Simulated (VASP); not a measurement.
# Detailed-balance limit of a cubic boron arsenide solar cell: current, voltage, fill factor and efficiency

Cubic boron arsenide, the zincblende phase of BAs, conducts heat exceptionally well and has a gap in the range of visible light. Anyone considering it as a solar absorber will first ask what a perfect single-junction cell could deliver, and whether an uncertain gap spoils the answer. The gap used below is a computed one; the sun is a black body.

| quantity | symbol | value | unit | origin |
| --- | --- | --- | --- | --- |
| computed fundamental gap, indirect | E_g | 1.697 | eV | computed [1] |
| computed lowest direct gap (context) | E_g^dir | 3.604 | eV | computed [1] |
| temperature of the black-body sun | T_s | 6000 | K | chosen condition |
| cell temperature | T_c | 300 | K | chosen condition |
| angular radius of the sun | θ_s | 0.267 | ° | chosen condition |
| concentration | X | 1 | – | chosen condition |

[1] Computed: VASP 6.6.1, plane waves and PAW, Kohn-Sham DFT, TB-mBJ, spin-orbit coupling.

Constants: σ_SB = 5.6704×10⁻⁸ W/(m² K⁴); k_B = 8.6173×10⁻⁵ eV/K; h = 6.6261×10⁻³⁴ J s; c = 2.9979×10⁸ m/s; k_B = 1.3806×10⁻²³ J/K; e = 1.6022×10⁻¹⁹ C.

## A student's solution, with a mistake in it

> Every photon above the gap makes one electron–hole pair, and the only loss is radiation. At open circuit no current is drawn, so each pair keeps its whole energy E_g. The voltage is therefore
>
> V_oc = E_g/e = 1.697 V
>
> The fill factor and the efficiency follow from this voltage and the photon count.

## The tutor's comments: where the voltage goes

The gap is the energy of a pair, but the voltage measures its free energy. At open circuit the cell must radiate as many photons as it absorbs. It radiates into a whole hemisphere, while the sun fills only a small solid angle. The balance is therefore reached at a voltage well below E_g/e.

The mistake could have been noticed by asking how brightly the cell would shine. At bias V the occupation of the emitted light is

1/(e^{(E − eV)/k_BT_c} − 1)

With eV = E_g this diverges at the band edge, and so does the total emission. A cell in sunlight cannot pay for that.

## The balance done properly

Assume that every photon above E_g makes one pair and none below it does, that a mirror covers the back, and that all recombination is radiative. Planck's law gives the photon flux from a black body into a hemisphere:

Φ(E_g, T) = (2π/h³c²) ∫ E² dE/(e^{E/k_BT} − 1), from E_g to ∞

Expanding the occupation in powers of e^{−E/k_BT} and integrating term by term, with x = E_g/k_BT, gives

Φ = (2π(k_BT)³/h³c²) Σₙ e^{−nx}(x²/n + 2x/n² + 2/n³)

The sun supplies the share f = X sin²θ_s of its hemispherical flux, so J_sc = e f Φ(E_g, T_s). The cell's thermal emission gives J₀ = eΦ(E_g, T_c). As long as eV stays many k_BT_c below the gap, bias multiplies this emission by e^{eV/k_BT_c}, and

J = J_sc − J₀(e^{eV/k_BT_c} − 1)

Setting J = 0 gives V_oc. The fill factor comes from a standard empirical fit for an ideal diode.

## The current

The sun's share of the hemisphere:

f = 1 × sin²(0.267 × π/180) = 2.172×10⁻⁵

The gap in units of the solar thermal energy:

x_s = 1.697/(8.6173×10⁻⁵ × 6000) = 3.282

Three terms of the series:

Σ_s = e^{−3.282}(3.282² + 2 × 3.282 + 2) + e^{−2×3.282}(3.282²/2 + 3.282/2 + 1/4) + e^{−3×3.282}(3.282²/3 + 2 × 3.282/9 + 2/27) = 0.7366

The third term is only 2.327×10⁻⁴, so stopping there is safe. The current density follows, with a division by 10 to turn A/m² into mA/cm²:

J_sc = 2πef(k_BT_s)³Σ_s/(10h³c²)

= 2π × 1.6022×10⁻¹⁹ × 2.172×10⁻⁵ × (1.3806×10⁻²³ × 6000)³ × 0.7366/[10 × (6.6261×10⁻³⁴)³ × (2.9979×10⁸)²]

= 35.01 mA/cm²

## The voltage, corrected

For the cell,

x_c = 1.697/(8.6173×10⁻⁵ × 300) = 65.64

and one term of the series suffices:

J₀ = 2πe(k_BT_c)³e^{−x_c}(x_c² + 2x_c + 2)/(10h³c²)

= 2π × 1.6022×10⁻¹⁹ × (1.3806×10⁻²³ × 300)³ × e^{−65.64} × (65.64² + 2 × 65.64 + 2)/[10 × (6.6261×10⁻³⁴)³ × (2.9979×10⁸)²]

= 3.78×10⁻²³ mA/cm²

The open-circuit voltage is then

V_oc = (k_BT_c/e) ln(J_sc/J₀ + 1) = 8.6173×10⁻⁵ × 300 × ln(35.01/3.78×10⁻²³ + 1) = 1.427 V

This is 0.270 V less than the student's value.

## Fill factor and efficiency

v = 1.427/(8.6173×10⁻⁵ × 300) = 55.20

FF = [55.20 − ln(55.20 + 0.72)]/(55.20 + 1) = 0.9106

The incident power, again divided by 10 to reach mW/cm², is

P_in = fσ_SB T_s⁴/10 = 2.172×10⁻⁵ × 5.6704×10⁻⁸ × 6000⁴/10 = 159.6 mW/cm²

η = J_sc V_oc FF/P_in = 35.01 × 1.427 × 0.9106/159.6 = 28.5 %

## What the missing voltage consists of

Keeping only the exponentials and f in J_sc/J₀ gives a shortcut:

V_oc′ = (E_g/e)(1 − T_c/T_s) + (k_BT_c/e) ln f

= 1.697 × (1 − 300/6000) + 8.6173×10⁻⁵ × 300 × ln(2.172×10⁻⁵) = 1.335 V

The Carnot factor costs 0.085 V and the small solid angle 0.278 V. The shortcut falls 0.092 V short of the full formula because it drops the ratio of the prefactors. For large x that ratio tends to T_s/T_c, which accounts for about 0.08 V. This dropped gain slightly more than cancels the Carnot loss, so the student's error of 0.270 V is close to the solid-angle loss alone.

| step | symbol | value | unit |
| --- | --- | --- | --- |
| share of the hemisphere filled by the sun | f | 2.172×10⁻⁵ | – |
| gap over solar thermal energy | x_s | 3.282 | – |
| series for the solar flux, three terms | Σ_s | 0.7366 | – |
| short-circuit current density | J_sc | 35.01 | mA/cm² |
| gap over the cell's thermal energy | x_c | 65.64 | – |
| radiative saturation current density | J_0 | 3.78×10⁻²³ | mA/cm² |
| open-circuit voltage | V_oc | 1.427 | V |
| reduced voltage | v | 55.20 | – |
| fill factor | FF | 0.9106 | – |
| incident power density | P_in | 159.6 | mW/cm² |
| limiting efficiency | η | 28.5 | % |
| shortcut for the voltage: Carnot factor less the étendue term | V_oc' | 1.335 | V |

| quantity | this estimate | held against | unit | estimate less reference |
| --- | --- | --- | --- | --- |
| band gap | 1.697 | 1.82 (a) | eV | −0.12 (−6.8 %) |
| short-circuit current density | 35.01 | 35.01 (b) | mA/cm² | 0 (+0.0 %) |
| open-circuit voltage | 1.427 | 1.427 (b) | V | 0 |
| open-circuit voltage, shortcut | 1.335 | 1.427 (b) | V | −0.092 |
| fill factor | 0.9106 | 0.9106 (b) | – | 0 (+0.0 %) |
| efficiency | 28.5 | 28.5 (b) | % | 0 (+0.0 %) |
| efficiency against the limit for the measured gap | 28.5 | 27.0 (c) | % | +1.5 |
| voltage against the limit for the measured gap | 1.427 | 1.543 (c) | V | −0.12 |

(a) Measured: "Photoluminescence mapping and time-domain thermo-photoluminescence for rapid imaging and measurement of thermal conductivity of boron arsenide" (2019, arXiv:1910.07149); 300 K; UV-visible absorption, indirect Tauc plot; three thin as-grown single crystals with the same absorption edge; Extrapolated from an indirect Tauc plot at room temperature; samples show defect-related sub-gap absorption tails; phonon and exciton energies not separated; not quite like for like: wide or extrapolated fit.

(b) Detailed balance for the same step absorber by numerical quadrature, full Bose factors with chemical potential eV, maximum power point searched numerically.

(c) The same numerical balance evaluated at the measured gap of the first row.

## How far the limit moves

The agreement with the numerical quadrature shows that the series, the exponential emission and the fill-factor fit are accurate here. It does not test the physics, since both calculations assume the same ideal absorber.

With the measured gap the limiting efficiency is 27.0 %, down by 1.5 percentage points, while the voltage rises by 0.116 V to 1.543 V. That shift is modest, but it compares only two gaps, and the wider one rests on a single extrapolated fit. Other published gaps of BAs, measured or calculated, are left out here, so 1.5 points can't be taken as the uncertainty of the limit. At the same rate, each further 0.1 eV would cost about 1.5 × 0.1/(1.82 − 1.697) = 1.2 points. Whether the uncertain gap spoils the answer therefore stays open until the gap itself is better known. Near the computed gap, an extra 0.1 eV costs roughly 11 per cent of the current and adds only about 7 per cent to the voltage. The gap thus lies on the wide side of the optimum. If the true gap is wider than the computed one, as this measurement suggests, the computed value flatters the efficiency.

The thermal and zero-point shifts missing from the static-lattice calculation don't explain the gap difference. Lattice vibrations normally narrow such a gap, so including them should widen the disagreement. The measurement may contribute: it extrapolates indirect absorption at room temperature without separating phonon energies. Phonon emission is stronger than phonon absorption, so a wide fit tends to place the edge too high, by up to a phonon energy. Defect tails in the crystals and the exciton energy, which wasn't separated either, pull the other way. Whether 1.82 eV is too high or too low can't be decided from this. An underestimate by the TB-mBJ potential is a plausible remaining cause, but that is a conjecture.

## Limits of the model, and the next calculation

The sharp absorption step is the boldest assumption for BAs. Its gap is indirect, and the lowest computed direct gap is 3.604 eV. Most of the photons counted in J_sc fall between the two, where absorption needs a phonon and is weak. A real cell would have to be thick or trap light well. Weak absorption also means slow radiative recombination, which gives Auger processes and defects time to compete. Each tenfold increase in total recombination at a given voltage costs about 0.06 V.

The black-body sun is also brighter than sunlight at the ground, roughly 100 mW/cm², and lacks the atmosphere's absorption bands. The current found here is therefore no forecast for a terrestrial test.

The next calculation should start from a better-established gap, and take phonon-assisted absorption and Auger recombination from first principles for a cell of finite thickness. Incomplete absorption would lower the current, Auger recombination would lower the voltage, and the efficiency would fall below the ideal limit for whatever gap is used.

Cost of the run (VASP, SCF and bands, TB-mBJ, spin-orbit, BAs, 2 atoms, k-mesh 6×6×6, cutoff 370 eV): 52 s of wall time on 4 MPI ranks of Intel Xeon Platinum 8375C at 2.90GHz (Ice Lake), shared host.

[Starting structures of one or more of these runs were taken from the Crystallography Open Database.]
